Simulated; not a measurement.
# Magnetic state of PrSi2Pd2 from several starts

A self-consistent run ends on one state, which hangs on the start. Several orders of PrSi2Pd2 are therefore started and their energies compared.

Method: PBE with U = 6 eV on Pr f; plane-wave spin-polarised DFT, collinear, default PAW files, self-consistent single point.

The database entry behind the starting cell has ideal inner coordinates that were not refined, so it need not match the best structure at ambient conditions.

In doubt: a part-filled 4f shell, where there is one, can sit in one of many states, so energies may not be the lowest and differences between runs may mislead.

**1. Set-up**

The structure is tetragonal, space group I4/mmm (No. 139). The conventional cell has a = 4.220 Å, b = 4.220 Å, c = 9.879 Å, α = 90.00°, β = 90.00°, γ = 90.00°. Nearest to Pr lie 10 Si at 3.23 to 3.70 Å and 8 Pd at 3.25 Å. Nearest to Si lie 4 Pd at 2.44 Å and 1 Si at 2.47 Å and 5 Pr at 3.23 to 3.70 Å. Pd has 4 Si at 2.44 Å and 4 Pd at 2.98 Å and 4 Pr at 3.25 Å nearest. Farther neighbours are not listed.

This is not the lowest state: the start «antiferro q=(1/2,1/2,1/2) +−» had converged 0.11 meV an atom lower before its run was cut in a later stage, so the results are those of an excited state.

**2. Start 1: ferro +**

The first start has every moment pointing the same way.

Input file input.yaml:

```yaml
crystal:
  lattice:
    - [-2.11, 2.11, 4.9395]
    - [2.11, -2.11, 4.9395]
    - [2.11, 2.11, -4.9395]
  atoms:
    - { symbol: Pr, position: [0.0, 0.0, 0.0], spin: 2.0 }
    - { symbol: Si, position: [0.375, 0.375, 0.0] }
    - { symbol: Si, position: [0.625, 0.625, 0.0] }
    - { symbol: Pd, position: [0.75, 0.25, 0.5] }
    - { symbol: Pd, position: [0.25, 0.75, 0.5] }
magnetization:
  spin_polarized: true
kpoints:
  mp_grid: { grid: [12, 12, 12] }
hamiltonian:
  xc: pbe
  hubbard: { sites: [{ species: Pr, l: f, u_eff: 6.0 }] }
scf:
  occupations: { method: fermi_dirac, width: 0.15 }
checkpoint:
  write: ground.run
  compress: false
  write_wavefunctions: false
  write_every: 100000
```

Command:

```console
$ dft run input.yaml --threads 4 --pin off --max-ram 8192MiB --backend cpu --events-out ev --progress --plain --runs-dir out
```

Numbers of over 12 decimals in the logs are rounded to 6 here.

What it wrote:

```text
Pr: projections on atomic orbitals take those of the free atom [Kr 4d10] 4f3 5s2 5p6 5d0 6s2, of charge +0.00 (hamiltonian.pseudopotentials.projection_atoms); the dataset's partial waves leave at most 1.4e-3 of an orbital's norm unspanned inside its sphere
Si: projections on atomic orbitals take those of the free atom [Ne] 3s2 3p2, of charge +0.00 (hamiltonian.pseudopotentials.projection_atoms); the dataset's partial waves leave at most 6.1e-8 of an orbital's norm unspanned inside its sphere
Pd: projections on atomic orbitals take those of the free atom [Ar 3d10] 4s2 4p6 4d10, of charge +0.00 (hamiltonian.pseudopotentials.projection_atoms); the dataset's partial waves leave at most 1.0e-5 of an orbital's norm unspanned inside its sphere
band count auto-derived: 38 (N_el = 57.0; filled up to band 29; 36 by the electrons, moments and atoms)
Engine: dft, aarch64-unknown-linux-gnu
Pseudopotentials: kind: paw
Pseudopotential: Pr, paw, valence charge 13, recommended cutoff 420 eV (normal), Pr.paw
Pseudopotential: Si, paw, valence charge 4, recommended cutoff 420 eV (normal), Si.paw
Pseudopotential: Pd, paw, valence charge 18, recommended cutoff 420 eV (normal), Pd.paw
Functional definition: PBE
  parameter kappa = 0.804
  parameter beta = 0.066725
  exchange = pbe_x(kappa = kappa, mu = beta*pi^2/3)
  correlation = pbe_c(beta = beta)
Crystal: 5 atoms, lattice volume = 87.965 Å³
Basis set: ecut = 420 eV, 1685 PW (Γ)
Bands: 44, of which v1, the nominal top of the filled ones, is band 29 counted from 1 (28 counted from 0)
Symmetry: 16 space group operations
Space group: I4/mmm (ITA 139), of the structure as read, at distance tolerance 4.4e-5 Å
Magnetic group: BNS 139.531 (UNI 1191), of the structure as read, at distance tolerance 4.4e-5 Å
k-points: 163 of 1728
Non-local potential: Pr, projectors of the file, l = 0: 3, l = 1: 2, l = 2: 2, l = 3: 3
Non-local potential: Si, projectors of the file, l = 0: 2, l = 1: 2, l = 2: 2
Non-local potential: Pd, projectors of the file, l = 0: 2, l = 1: 2, l = 2: 2, l = 3: 1
PAW form: soft (Blöchl's): semilocal exchange-correlation on the pseudo side does not see the compensation charge
PAW one-centre angular grid: Pr, 590 points (default); XC on 64 Gauss nodes
PAW one-centre angular grid: Si, 110 points (default); XC on 64 Gauss nodes
PAW one-centre angular grid: Pd, 590 points (default); XC on 64 Gauss nodes
Initial density: superposition of atomic densities (chi_scale 0.1, normalization cell, long waves kept (reshape's long-wave potential 0.00 eV rms))
Initial wavefunctions: pseudopotential atomic-orbital guess
Functional: x = pbe(κ = 0.804, μ = 0.219515), c = pbe(β = 0.066725)
SCF iter   1: F=—  HF=-22186.744192 eV  |F-HF|=—  |Δ(HF+E_count)|=         —  Δρ=2.25e-1 (↑2.25e-1 ↓2.23e-1)  dr2=3.96e2  dr2_m=2.99e-1  M=1.954 μB ∫|m|=2.145 μB  β_m=0.30  ethr=3.10e-3  ⟨swp⟩=6.0  Hψ=58826  notcnv=0  defer=134
preconditioner: auto → Kerker (q_TF=auto, 2.538 Å⁻¹)  [metal: Δε(μ)=0.000 eV  Ē_g=9.274 eV  σ=0.150 eV  W_gap=0.00  n_scr=30 (ndim 8)  ℏωp=24.7 eV  f_vac=0.000  D(μ)=6.34/eV (n_scr^D=76)]
spin=Collinear: Kerker preconditioning applied to the charge; magnetization (m = ρ↑ − ρ↓) channel mixes plain (no charge-response kernel on spin).
SCF iter   2: F=—  HF=-22156.279734 eV  |F-HF|=—  |Δ(HF+E_count)|=    3.05e1  Δρ=3.52e-2 (↑3.52e-2 ↓3.52e-2)  dr2=2.46e0  dr2_m=1.86e-1  M=2.030 μB ∫|m|=2.057 μB  β_m=0.29  ethr=3.10e-3  ⟨swp⟩=3.0  Hψ=40123  notcnv=0
SCF iter   3: F=—  HF=-22155.954492 eV  |F-HF|=—  |Δ(HF+E_count)|=   3.25e-1  Δρ=2.27e-2 (↑2.27e-2 ↓2.27e-2)  dr2=1.35e0  dr2_m=1.04e-1  M=2.037 μB ∫|m|=2.066 μB  β_m=0.62  ethr=3.10e-3  ⟨swp⟩=2.2  Hψ=21341  notcnv=0
SCF iter   4: F=—  HF=-22155.709525 eV  |F-HF|=—  |Δ(HF+E_count)|=   2.45e-1  Δρ=6.11e-3 (↑6.03e-3 ↓6.11e-3)  dr2=4.19e-1  dr2_m=3.03e-3  M=2.058 μB ∫|m|=2.096 μB  β_m=0.70  ethr=2.37e-3  ⟨swp⟩=3.0  Hψ=30322  notcnv=0
SCF iter   5: F=—  HF=-22155.651217 eV  |F-HF|=—  |Δ(HF+E_count)|=   5.83e-2  Δρ=3.41e-3 (↑3.41e-3 ↓3.20e-3)  dr2=1.22e-1  dr2_m=2.06e-4  M=2.068 μB ∫|m|=2.106 μB  β_m=0.76  ethr=7.35e-4  ⟨swp⟩=1.3  Hψ=15570  notcnv=0
SCF iter   6: F=—  HF=-22155.639230 eV  |F-HF|=—  |Δ(HF+E_count)|=   1.20e-2  Δρ=1.58e-3 (↑1.58e-3 ↓1.45e-3)  dr2=2.62e-2  dr2_m=2.18e-5  M=2.074 μB ∫|m|=2.111 μB  β_m=0.74  ethr=2.14e-4  ⟨swp⟩=1.5  Hψ=16048  notcnv=0
SCF iter   7: F=—  HF=-22155.637509 eV  |F-HF|=—  |Δ(HF+E_count)|=   1.72e-3  Δρ=6.86e-4 (↑6.86e-4 ↓6.30e-4)  dr2=4.38e-3  dr2_m=1.36e-6  M=2.078 μB ∫|m|=2.113 μB  β_m=0.87  ethr=4.60e-5  ⟨swp⟩=1.3  Hψ=14665  notcnv=0
SCF iter   8: F=—  HF=-22155.637714 eV  |F-HF|=—  |Δ(HF+E_count)|=   2.05e-4  Δρ=1.90e-4 (↑1.90e-4 ↓1.45e-4)  dr2=3.25e-4  dr2_m=9.73e-7  M=2.082 μB ∫|m|=2.117 μB  β_m=0.94  ethr=7.68e-6  ⟨swp⟩=1.6  Hψ=15263  notcnv=0
SCF iter   9: F=—  HF=-22155.637586 eV  |F-HF|=—  |Δ(HF+E_count)|=   1.28e-4  Δρ=3.93e-5 (↑3.93e-5 ↓2.91e-5)  dr2=2.42e-6  dr2_m=4.05e-7  M=2.082 μB ∫|m|=2.117 μB  β_m=0.97  ethr=5.70e-7  ⟨swp⟩=2.1  Hψ=21672  notcnv=0
Symmetry: 8 space group operations
k-points: 280 of 1728
Initial density: handed on by an earlier stage of this run
SCF iter   1: F=—  HF=-22155.659504 eV  |F-HF|=—  |Δ(HF+E_count)|=         —  Δρ=2.19e-2 (↑2.19e-2 ↓7.71e-4)  dr2=6.67e-2  dr2_m=1.01e-1  M=2.075 μB ∫|m|=2.115 μB  ethr=1.75e-6  ⟨swp⟩=7.9  Hψ=136957  notcnv=0  defer=330
iteration 1: the SCF starts in the orbital order of the open f shells that the search before it chose, by its bands or by converging an SCF in each of two, with that order's moments; the next order that was found lies 17 meV higher
preconditioner: auto → Kerker (q_TF=auto, 2.538 Å⁻¹)  [metal: Δε(μ)=0.004 eV  Ē_g=9.866 eV  σ=0.150 eV  W_gap=0.01  n_scr=30 (ndim 8)  ℏωp=24.7 eV  f_vac=0.000  D(μ)=2.49/eV (n_scr^D=14)]
spin=Collinear: Kerker preconditioning applied to the charge; magnetization (m = ρ↑ − ρ↓) channel mixes plain (no charge-response kernel on spin).
[...]
SCF iter   4: F=—  HF=-22155.668752 eV  |F-HF|=—  |Δ(HF+E_count)|=   8.05e-5  Δρ=1.98e-4 (↑9.81e-5 ↓1.98e-4)  dr2=3.70e-5  dr2_m=8.59e-6  M=2.074 μB ∫|m|=2.113 μB  β_m=0.66  ethr=1.18e-6  ⟨swp⟩=2.0  Hψ=34469  notcnv=0
SCF iter   5: F=—  HF=-22155.668762 eV  |F-HF|=—  |Δ(HF+E_count)|=   1.02e-5  Δρ=6.34e-5 (↑6.10e-5 ↓6.34e-5)  dr2=1.19e-5  dr2_m=9.02e-7  M=2.074 μB ∫|m|=2.113 μB  β_m=0.73  ethr=6.49e-8  ⟨swp⟩=2.0  Hψ=36251  notcnv=0
SCF iter   6: F=—  HF=-22155.668766 eV  |F-HF|=—  |Δ(HF+E_count)|=   4.01e-6  Δρ=3.96e-5 (↑3.96e-5 ↓1.69e-5)  dr2=1.10e-6  dr2_m=2.70e-7  M=2.074 μB ∫|m|=2.113 μB  β_m=0.87  ethr=2.09e-8  ⟨swp⟩=2.1  Hψ=35586  notcnv=0
SCF iter   7: F=—  HF=-22155.668770 eV  |F-HF|=—  |Δ(HF+E_count)|=   4.05e-6  Δρ=1.30e-5 (↑1.30e-5 ↓9.09e-6)  dr2=1.28e-7  dr2_m=5.62e-8  M=2.074 μB ∫|m|=2.113 μB  β_m=0.93  ethr=1.93e-9  ⟨swp⟩=2.0  Hψ=36288  notcnv=0
SCF iter   8: F=—  HF=-22155.668772 eV  |F-HF|=—  |Δ(HF+E_count)|=   1.31e-6  Δρ=5.92e-6 (↑5.92e-6 ↓3.52e-6)  dr2=6.20e-8  dr2_m=5.11e-9  M=2.074 μB ∫|m|=2.113 μB  β_m=0.97  ethr=1.75e-10  ⟨swp⟩=4.2  Hψ=78250  notcnv=0
SCF iter   9: F=-22155.668772 eV  HF=-22155.668772 eV  |F-HF|=6.31e-8  |Δ(HF+E_count)|=   3.35e-7  Δρ=3.53e-6 (↑3.53e-6 ↓1.63e-6)  dr2=1.34e-8  dr2_m=2.37e-9  M=2.074 μB ∫|m|=2.113 μB  ethr=1.09e-10  ⟨swp⟩=4.0  Hψ=68623  notcnv=0
SCF 1 converged in 9 iterations: F = -22155.668772 eV  dr2 = 1.34e-8
  greatest PAW one-centre occupation: 0.999 electrons in one spin orbital (limit 2), on the Pd atom at site 4 (counted from 0), in its partial waves of l = 0
Symmetry: 4 space group operations
k-points: 476 of 1728
Initial density: read from a saved state, or passed on in memory by an earlier SCF of this step, an earlier step, the calling program or the single point that the run made first
Starting moments: Σ|m| = 2 μB on 1 of 5 sites; this step starts from the density that it was given
Initial wavefunctions: those read from a saved state, or passed on in memory by an earlier step or the calling program
iter 1 solved again at ethr=2.38e-11 eV; its pass at ethr=1.75e-6 eV (dr2=1.36e-8 eV) is discarded
SCF iter   1: F=—  HF=-22155.668772 eV  |F-HF|=—  |Δ(HF+E_count)|=         —  Δρ=3.54e-6 (↑3.54e-6 ↓1.65e-6)  dr2=1.36e-8  dr2_m=2.37e-9  M=2.074 μB ∫|m|=2.113 μB  ethr=2.38e-11  ⟨swp⟩=1.0  Hψ=185071  notcnv=0
preconditioner: auto → Kerker (q_TF=auto, 2.538 Å⁻¹)  [metal: Δε(μ)=0.003 eV  Ē_g=9.890 eV  σ=0.150 eV  W_gap=0.01  n_scr=30 (ndim 8)  ℏωp=24.7 eV  f_vac=0.000  D(μ)=2.48/eV (n_scr^D=14)]
spin=Collinear: Kerker preconditioning applied to the charge; magnetization (m = ρ↑ − ρ↓) channel mixes plain (no charge-response kernel on spin).
SCF iter   2: F=—  HF=-22155.668772 eV  |F-HF|=—  |Δ(HF+E_count)|=   1.55e-7  Δρ=4.91e-6 (↑4.91e-6 ↓3.88e-6)  dr2=1.12e-7  dr2_m=2.14e-9  M=2.074 μB ∫|m|=2.113 μB  β_m=0.30  ethr=2.38e-11  ⟨swp⟩=5.9  Hψ=109096  notcnv=0
SCF iter   3: F=-22155.668772 eV  HF=-22155.668772 eV  |F-HF|=4.55e-8  |Δ(HF+E_count)|=   2.68e-8  Δρ=3.31e-6 (↑3.31e-6 ↓1.35e-6)  dr2=2.54e-8  dr2_m=2.11e-9  M=2.074 μB ∫|m|=2.113 μB  ethr=2.38e-11  ⟨swp⟩=1.0  Hψ=108691  notcnv=0
SCF 2 converged in 3 iterations: F = -22155.668772 eV  dr2 = 2.54e-8
SCF converged after 18 iterations (9 of them in the search for the orbital order of the open f shells)
Magnetization: 2.0738 μB (29.5369 up, 27.4631 down)
Absolute magnetization: 2.1089 μB (∫|ρ↑−ρ↓|, with the PAW one-centre terms)
Spin contamination: 0.1535 ħ² per cell (⟨S²⟩ above its minimum at these occupations)
Per-site moments (μB) at R_I (Å): [(2.000622, 1.332133), (-0.0046051, 1.008477), (-0.0046051, 1.008477), (0.00148552, 1.008477), (0.00148552, 1.008477)]
Free energy (F): -22155.668772 eV
Harris-Foulkes:  -22155.668772 eV  (|F-HF|=6.31e-8)
Internal energy: -22155.482467 eV  (E = F + TS)
E sigma→0 (E₀):  -22155.575620 eV
Entropy (-TS):   -0.186305 eV (-37.261 meV/atom)
Fermi energy:    15.039422 eV
--- Per-component energies (eV) ---
  E_band       = -404.641761
  E_kinetic    = 1462.192721
  E_local      = -5917.315891  (includes V_loc(G=0)·N_el)
  E_nonlocal   = 536.180408
  E_hartree    = 2475.656518
  E_xc         = -678.654652
  E_vxc        = -771.826223  (∫ρ·V_xc dr)
  E_hubbard    = 0.309114  (on-site DFT+U / exact-exchange correction)
  E_vhub       = -5.605919  (the Hubbard potential's part of the band-sum identity)
  E_paw        = -14164.512194  (= ΣΔE_a)
  E_vpaw       = -659.574088  (= ΣTr[D̂ρ^β])
  E_aug_tail   = 0.000409  (compensation charges beyond the density's cutoff)
  E_ewald      = -5869.338900
  E_smearing   = -0.186305  (= −TS)
  E_closure    = 0.000000  (closes the sum)
  Σ components = -22155.668772   (vs F -22155.668772, Δ=0.00e0)
--- Band table (eV; the first three rows and the last of 560) ---
  k-point 0 ↑: bands = [... 25 lower, 12.8199, 13.5116, 13.5749, 13.5796, 14.3911, 16.7876, 16.9473, 17.0852, ... 11 higher]
  k-point 1 ↑: bands = [... 25 lower, 12.7906, 12.8414, 13.7424, 14.0429, 14.3390, 16.0180, 16.9757, 17.0980, ... 11 higher]
  k-point 2 ↑: bands = [... 25 lower, 12.6803, 12.8202, 14.0911, 14.2390, 14.2635, 15.1283, 17.1232, 17.2837, ... 11 higher]
  k-point 279 ↓: bands = [... 25 lower, 14.2273, 15.6083, 15.6466, 17.7083, 18.1179, 18.1720, 18.3449, 18.4042, ... 11 higher]
Occupation matrices written to <dir>
```

Wall time 4.4 min (4 threads of Arm Neoverse N1, shared host); peak memory 2.9 GiB; 17 min of CPU time.

Reading the cycles: dr2 is the Hartree energy of the density residual (eV), the measure of convergence; HF is the Harris–Foulkes estimate of the energy, which meets the free energy F at convergence.

Site moment by atom:

```tsv
atom	site moment (μB)
Pr1	2.00
Si2	0.00
Si3	0.00
Pd4	0.00
Pd5	0.00
```

The run ends ferromagnetic, with moments up to 2.00 μB.

(Part 1 of 2 ends here.)

[Logs and program files are shortened in this print: banners, set-up blocks, solver, clock and traceback lines can be left out without a mark of their own.]

[Logs are printed without paths, hosts, clocks, repeated set-up lines and the standing remarks that a program may print on its own settings, such as how far it seeks lower states.]

[Hosts, paths, dates, database ids (printed as entryN), source tags and the programs' standing remarks are cut or masked in the printed files.]

[Where a cell is said to come from a database of computed structures, the database is the Materials Project.]
